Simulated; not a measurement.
## Cs2S (Pnma):V_S, thermodynamic levels from a 96-atom cell

Charge states of V_S in Cs2S (Pnma), set against the band edges. Model: a cell of 96 host atoms with 1 S taken out.

Main program and level: unnamed code; place-levels on wPBEh runs: charge-transition levels and formation energies with image-charge correction and potential alignment at the atomic sites.

Report form: the programs' logs are mostly left out.

In doubt: a hybrid run on one k-point (in some of the runs), which bears on gaps, levels and energies.

## 1. The starting structure

The cell holds 95 atoms: 64 Cs and 31 S. Its edges and angles: a = 17.470 Å, b = 13.899 Å, c = 20.987 Å, α = 90.0°, β = 90.0°, γ = 51.1°. It derives from Cs2S (space group Pnma). Nearest the centre at fractional (0.690, 0.375, 0.447): Cs61 at 3.43 Å, Cs83 at 3.46 Å, Cs82 at 3.46 Å, Cs77 at 3.49 Å, Cs10 at 3.49 Å, Cs55 at 3.61 Å, Cs56 at 3.61 Å, Cs4 at 4.15 Å.

Known beforehand: the electronic dielectric constant, (4.04, 3.97, 4.07), and the static one, (14.66, 12.99, 11.91), computed on the host (DFPT, PBEsol).

The cell's shortest repeat is 13.9 Å.

## 2. What was run first

A transition level is the Fermi level at which two charge states cost the same, so each charge needs its own total energy, at its own relaxed structure.

Each atom starts 0.03 Å or so off its site in a random direction: a symmetric start keeps its symmetry, and would miss off-centre moves and Jahn–Teller distortions. Forces are taken at the zone centre alone. The cell holds 1 electron more than the neutral one, with a uniform background that keeps it neutral on the whole. The electron count is odd, so at least one spin is unpaired; this run locks the moment at 1 μB.

One of the inputs; charge, spin and start change from state to state.

Input file qm1_M1.relax/input.yaml:

```yaml
crystal:
  lattice:
    - [8.73490565, 0.0, 0.0]
    - [8.73490565, 10.8115956, 0.0]
    - [0.0, 0.0, 10.49372762]
  atoms:
    - { symbol: Cs, position: [0.105964, 0.375, 0.332957] }
    - { symbol: Cs, position: [0.605964, 0.875, 0.332957] }
    - { symbol: Cs, position: [0.394036, 0.125, 0.667043] }
    - { symbol: Cs, position: [0.894036, 0.625, 0.667043] }
    - { symbol: Cs, position: [0.105964, 0.875, 0.167043] }
    - { symbol: Cs, position: [0.605964, 0.375, 0.167043] }
    - { symbol: Cs, position: [0.394036, 0.625, 0.832957] }
    - { symbol: Cs, position: [0.894036, 0.125, 0.832957] }
    - { symbol: Cs, position: [0.481922, 0.875, 0.922867] }
    - { symbol: Cs, position: [0.981922, 0.375, 0.922867] }
    - { symbol: Cs, position: [0.018078, 0.625, 0.077133] }
    - { symbol: Cs, position: [0.518078, 0.125, 0.077133] }
    - { symbol: Cs, position: [0.481922, 0.375, 0.577133] }
    - { symbol: Cs, position: [0.981922, 0.875, 0.577133] }
    - { symbol: Cs, position: [0.018078, 0.125, 0.422867] }
    - { symbol: Cs, position: [0.518078, 0.625, 0.422867] }
    - { symbol: S, position: [0.38012, 0.875, 0.606743] }
    - { symbol: S, position: [0.88012, 0.375, 0.606743] }
    - { symbol: S, position: [0.11988, 0.625, 0.393257] }
    - { symbol: S, position: [0.61988, 0.125, 0.393257] }
    - { symbol: S, position: [0.38012, 0.375, 0.893257] }
    - { symbol: S, position: [0.88012, 0.875, 0.893257] }
    - { symbol: S, position: [0.11988, 0.125, 0.106743] }
    - { symbol: S, position: [0.61988, 0.625, 0.106743] }
  supercell: [2, 1, 2]
  defects: [{ vacancy: 68 }]
total_charge: -1
basis:
  ecutwfc: 420
  xc_grid: 2
hamiltonian:
  xc: pbesol
kpoints:
  mp_grid: { grid: [1, 1, 1] }
magnetization:
  spin_polarized: true
  initial_magnetization: 1
  spin_locking: { lock_magnetization: hard }
scf:
  occupations: { method: fixed }
  max_iter: 60
output:
  forces: true
  charged_corrections:
    epsilon: [4.04, 3.97, 4.07]
    static_epsilon: [14.66, 12.99, 11.91]
    defect_position: [0.689851, 0.375, 0.444555]
relax:
  f_tol: 0.02
  max_steps: 60
  random_displacement: { amplitude: 0.03, seed: 3760 }
checkpoint:
  write: "../qm1_M1.relax.run"
  compress: false
  write_wavefunctions: true
  write_every: 100000
```

On the command line:

```sh
dft run input.yaml --threads 32 --pin off --max-ram 131891MiB --backend cuda --events-out ev --progress --plain --runs-dir out
```

Exact exchange opens the gap and lessens the self-interaction that spreads bound carriers; this run is a single point, since a relaxation would cost many times more.

The run of this state that the levels use, under wPBEh:

Input file qm1_M1.hyb2/input.yaml:

```yaml
crystal:
  checkpoint: "../qm1_M1.relax.run"
  host: checkpoint
total_charge: -1
basis:
  ecutwfc: 420
  xc_grid: 2
hamiltonian:
  xc: wpbeh
kpoints:
  mp_grid: { grid: [1, 1, 1] }
magnetization:
  spin_polarized: true
  initial_magnetization: 1
  spin_locking: { lock_magnetization: hard }
scf:
  occupations: { method: fixed }
  max_iter: 60
output:
  forces: true
  charged_corrections:
    epsilon: [4.04, 3.97, 4.07]
    static_epsilon: [14.66, 12.99, 11.91]
    defect_position: [0.689851, 0.375, 0.444555]
  eigenvalues: true
checkpoint:
  read: "../qm1_M1.relax.run"
  write: "../qm1_M1.hyb2.run"
  compress: false
  write_wavefunctions: true
  write_every: 100000
```

Relaxations under PBEsol at the zone centre alone; times on 1 × NVIDIA GB200 with 32 threads of Arm Neoverse V2, shared host:

```
charge  moment (μB)  occupations    outcome  steps  largest displacement against the far atoms (Å)   time
    −1            1        fixed  converged      4                                            0.34  7.8 s
     0            0        fixed  converged      4                                            0.37  5.5 s
    +1            1        fixed  converged      6                                            0.42  9.8 s
    +2            0        fixed  converged      9                                            1.06  8.9 s
```

Single points under wPBEh at the zone centre alone; times on 1 × NVIDIA GB200 with 32 threads of Arm Neoverse V2, shared host:

```
charge  moment (μB)  occupations    outcome  time
    −1            1        fixed  converged  35 s
     0            0        fixed  converged  16 s
    +1            1        fixed  converged  28 s
    +2            0        fixed  converged  15 s
```

Distances (Å) from the ideal centre to the nearest atoms after relaxation with PBEsol:

```
charge  moment (μB)       1.       2.       3.       4.       5.       6.
    −1            1  Cs 3.51  Cs 3.58  Cs 3.58  Cs 3.69  Cs 3.70  Cs 3.94
     0            0  Cs 3.55  Cs 3.60  Cs 3.60  Cs 3.71  Cs 3.71  Cs 3.97
    +1            1  Cs 3.51  Cs 3.57  Cs 3.58  Cs 3.76  Cs 3.79  Cs 4.02
    +2            0  Cs 3.51  Cs 3.51  Cs 3.57  Cs 4.05  Cs 4.08  Cs 4.09
```

## 3. Levels against the band edges, PBEsol, the zone centre alone

Input file levels.relax.yaml:

```yaml
host:
  run: host.relax.run
states: [qm1_M1.relax.run, q0.relax.run, qp1_M1.relax.run, qp2.relax.run]
```

On the command line:

```sh
dft place-levels levels.relax.yaml -- --threads 32 --pin off --max-ram 131891MiB
```

It took 0.13 s on 32 threads of Arm Neoverse V2, shared host.

Under PBEsol the gap is 2.05 eV, (+2/+1) 0.92, (+1/0) 1.61, (0/−1) 2.09 (outside the gap) (with band filling) eV.

## 4. Levels against the band edges, PBEsol, a 2×2×2 shifted mesh

The relaxed structure is kept and the sampling changed to a 2×2×2 shifted mesh.

Input file qm1_M1.semi/input.yaml:

```yaml
crystal:
  checkpoint: "../qm1_M1.relax.run"
  host: checkpoint
total_charge: -1
basis:
  ecutwfc: 420
  xc_grid: 2
hamiltonian:
  xc: pbesol
kpoints:
  mp_grid: { grid: [2, 2, 2], shift: [0.5, 0.5, 0.5] }
magnetization:
  spin_polarized: true
  initial_magnetization: 1
  spin_locking: { lock_magnetization: hard }
scf:
  occupations: { method: fixed }
  max_iter: 60
output:
  forces: true
  charged_corrections:
    epsilon: [4.04, 3.97, 4.07]
    static_epsilon: [14.66, 12.99, 11.91]
    defect_position: [0.689851, 0.375, 0.444555]
  eigenvalues: true
  eigenstates: { localisation: true }
  efg: {}
checkpoint:
  read: "../qm1_M1.relax.run"
  write: "../qm1_M1.semi.run"
  compress: false
  write_wavefunctions: false
  write_every: 100000
```

Run time: 23 s. Hardware: 1 × NVIDIA GB200 with 32 threads; peak memory 6.9 GiB.

Input file levels.semi.yaml:

```yaml
host:
  run: host.semi.run
states: [qm1_M1.semi.run, q0.semi.run, qp1_M1.semi.run, qp2.semi.run]
geometry_from:
  qm1_M1.semi.run: qm1_M1.relax.run
  q0.semi.run: q0.relax.run
  qp1_M1.semi.run: qp1_M1.relax.run
  qp2.semi.run: qp2.relax.run
  host.semi.run: host.relax.run
```

On the command line:

```sh
dft place-levels levels.semi.yaml -- --threads 32 --pin off --max-ram 131891MiB
```

It took 0.29 s on 32 threads.

Under PBEsol the gap is 2.06 eV, (+2/+1) 0.98, (+1/0) 1.83, (0/−1) 2.09 (outside the gap) (with band filling) eV; the stage before (PBEsol, at other k-points) gave a gap of 2.05 eV and levels within 0.22 eV of these.

## 5. A changed set-up

The levels are placed again with one choice changed, to see how much they rest on it.

levels.semi.try.yaml is levels.semi.yaml with these lines changed:

```diff
+epsilon: 500.0
+static_epsilon: 500.0
```

On the command line:

```sh
dft place-levels levels.semi.try.yaml -- --threads 32 --pin off --max-ram 131891MiB
```

Run time: 0.28 s. Hardware: 32 threads of Arm Neoverse V2, shared host.

The change: a very large dielectric constant, which removes the point-charge term and changes the alignment.

Levels in eV above the valence top; the changed ones are not the defect's:

```
           gap (eV)  (+2/+1)  (+1/0)  (0/−1)
  changed      2.06     1.12    1.88    2.09
as set up      2.06     0.98    1.83    2.09
```

The largest shift is 0.14 eV, band-filling terms included.

## 6. place-levels, PBE0 form with 0.248 exact exchange

qm1_M1.hyb/input.yaml, as its differences from qm1_M1.semi/input.yaml of step 4:

```diff
@@ -8,5 +8,5 @@
 hamiltonian:
-  xc: pbesol
+  xc: { preset: pbe0, exx: 0.248 }
 kpoints:
-  mp_grid: { grid: [2, 2, 2], shift: [0.5, 0.5, 0.5] }
+  mp_grid: { grid: [1, 1, 1] }
 magnetization:
@@ -29,3 +29,3 @@
   read: "../qm1_M1.relax.run"
-  write: "../qm1_M1.semi.run"
+  write: "../qm1_M1.hyb.run"
   compress: false
```

The job ended after 43 s (1 × NVIDIA GB200 with 32 threads; peak memory 4.7 GiB).

Input file levels.hyb.yaml:

```yaml
host:
  run: host.hyb.run
states: [qm1_M1.hyb.run, q0.hyb.run, qp1_M1.hyb.run, qp2.hyb.run]
geometry_from:
  qm1_M1.hyb.run: qm1_M1.relax.run
  q0.hyb.run: q0.relax.run
  qp1_M1.hyb.run: qp1_M1.relax.run
  qp2.hyb.run: qp2.relax.run
  host.hyb.run: host.relax.run
```

On the command line:

```sh
dft place-levels levels.hyb.yaml -- --threads 32 --pin off --max-ram 131891MiB
```

The job ended after 0.28 s (32 threads).

Under PBE0 form with 0.248 exact exchange the gap is 3.77 eV, (+2/+1) 1.78, (+1/0) 2.82, (0/−1) 3.72 eV.

## 7. place-levels, wPBEh

A charged cell interacts with its images and the background, and its potential has another zero than the host's. place-levels removes the first by a point-charge model, screened by the static dielectric constant since the ions have relaxed around the charge, and the second by comparing potentials at atoms far from the defect.

The host is a run of the defect-free crystal in the same cutoffs, grids and k-points, so that basis and sampling errors cancel in part in the differences. The host is run in a cell of 24 atoms on a matching mesh. Its band edges are searched through the zone by a band path, so the gap is smaller than, or equal to, that on the mesh.

Input file levels.hyb2.yaml:

```yaml
host:
  run: host.hyb2.run
states: [qm1_M1.hyb2.run, q0.hyb2.run, qp1_M1.hyb2.run, qp2.hyb2.run]
geometry_from:
  qm1_M1.hyb2.run: qm1_M1.relax.run
  q0.hyb2.run: q0.relax.run
  qp1_M1.hyb2.run: qp1_M1.relax.run
  qp2.hyb2.run: qp2.relax.run
  host.hyb2.run: host.relax.run
```

On the command line:

```sh
dft place-levels levels.hyb2.yaml -- --threads 32 --pin off --max-ram 131891MiB
```

Wall time 0.27 s (32 threads).

Under wPBEh the gap is 3.04 eV, (+2/+1) 1.42, (+1/0) 2.40, (0/−1) 3.06 (outside the gap) (with band filling) eV; the stage before (PBE0 form with 0.248 exact exchange) gave a gap of 3.77 eV and levels within 0.66 eV of these.

Levels between the charges placed, in eV above the valence top:

```
       gap (eV)  (+2/+1)  (+1/0)  (0/−1)
wPBEh      3.04     1.42    2.40    3.06
```

Corrections by state:

```
charge  moment (μB)  image terms and alignment (eV)  band filling (eV)                                  ε used  over the lowest of its charge, as the program ranks them, band filling apart (eV)
    +2          0.0                           0.303                  -  principal values (11.91, 12.99, 14.66)                                                                              0.000
    +1          1.0                           0.046                  -  principal values (11.91, 12.99, 14.66)                                                                              0.000
     0          0.0                           0.000                  -                                       -                                                                              0.000
    −1          1.0                           0.095             -0.179  principal values (11.91, 12.99, 14.66)                                                                              0.000
```

From the program's caveats on the states, each cut to its opening words:

- charge +2, +1 (1 μB), 0, −1 (1 μB): its energy less the host's errs by more the larger the cell: their exchange is not summed between the same points
- charge +2, +1 (1 μB), −1 (1 μB): how wide its charge is, is not read beside other atoms or cores, and a band state would take no correction
- charge +2, +1 (1 μB), 0, −1 (1 μB): its only k-point is the zone centre, where a defect's energies can be off by tenths of an eV or more
- charge +1 (1 μB), −1 (1 μB): flagged: stability check not made
- charge 0: its sublattices stand up to 0.0261 Å off the host's, which by the two runs' forces adds about -0.03 eV to its energy against the host's, and moves the band [...]
- charge −1 (1 μB): a band-filling correction moves a carrier to the host's band edge, which changes its energy by -0.179 eV
- charge −1 (1 μB): its alignment with the host at atomic sites is doubtful: the mean over the far sites moves by -0.0640 eV from their farther parts to their nearer, more than [...]
- charge −1 (1 μB): its sublattices stand up to 0.0141 Å off the host's, which by the two runs' forces adds about -0.01 eV to its energy against the host's, and moves the band [...]
- charge −1 (1 μB): flagged: gap may close across zone

## 8. Cost and result

Levels between neighbouring charges, in eV above each run's own valence top:

```
                                                                             gap (eV)  (+2/+1)  (+1/0)  (0/−1)  GPU time a state at this stage (restarts are quicker than cold starts)
                                    PBEsol, zone centre alone (relaxations)      2.05     0.92    1.61    2.09                                                                     8 s
                                                 PBEsol, 2×2×2 shifted mesh      2.06     0.98    1.83    2.09                                                                    16 s
PBE0 form with 0.248 exact exchange on PBEsol structures, zone centre alone      3.77     1.78    2.82    3.72                                                                    28 s
                              wPBEh on PBEsol structures, zone centre alone      3.04     1.42    2.40    3.06                                                                    24 s
```

## 9. Outcome

| Property | Result |
| --- | --- |
| gap of the host | 3.04 eV (wPBEh) |
| level (plus 2/plus 1) | 1.42 eV above the valence top |
| level (plus 1/0) | 2.40 eV above the valence top |
| level (0/minus 1) | 3.06 eV above the valence top, past the conduction bottom (3.24 eV above the valence top without the band-filling term) |
| lowest of the charges placed, just above the valence top (0.02 eV) | +2 |
| lowest of the charges placed, just below the conduction bottom (0.02 eV) | 0 |

Of the charges placed (−1, 0, +1 and +2), the lowest changes at 1.42 eV (+2/+1) and 2.40 eV (+1/0) above the valence top, in a gap of 3.04 eV. Charges above +2 were not placed, so these runs say nothing of levels that involve them. States placed: +2 at 0 μB; +1 at 1 μB; 0 at 0 μB; −1 at 1 μB. Other spin states or structures, where not listed, weren't placed. The program finds carriers beyond a band edge of the host and adds a band-filling term at charge −1 (-0.18 eV); steps to such a charge show no bound level, and a defect level inside a band would be read the same way. Under PBEsol, the change of sampling (the zone centre alone against a 2×2×2 shifted mesh) moves a level by 0.22 eV, which is the scale of doubt on levels at the coarser sampling. The program doubts the alignment of potentials for at least one state, a sign that the cell is small. What this leaves open: sampling at the zone centre alone can move energies of charged and open-shell states by tenths of an eV or more in cells of this size; spin–orbit coupling, which can matter with heavy atoms, is left out; the structures are those of PBEsol.

[Logs are printed without paths, hosts, clocks, repeated set-up lines and the standing remarks that a program may print on its own settings, such as how far it seeks lower states.]

[Hosts, paths, dates, database ids (printed as entryN), source tags and the programs' standing remarks are cut or masked in the printed files.]

[Where a table of states has a column of steps, it counts the stored structures, which are thinned; the runs took as many ionic steps or more.]

[A defect's name tells the site on which it was built; relaxed atoms can leave that site.]

[For some hosts the program warned that the k-mesh of the response run may be too coarse for force constants and the static dielectric constant; such warnings are not shown here.]
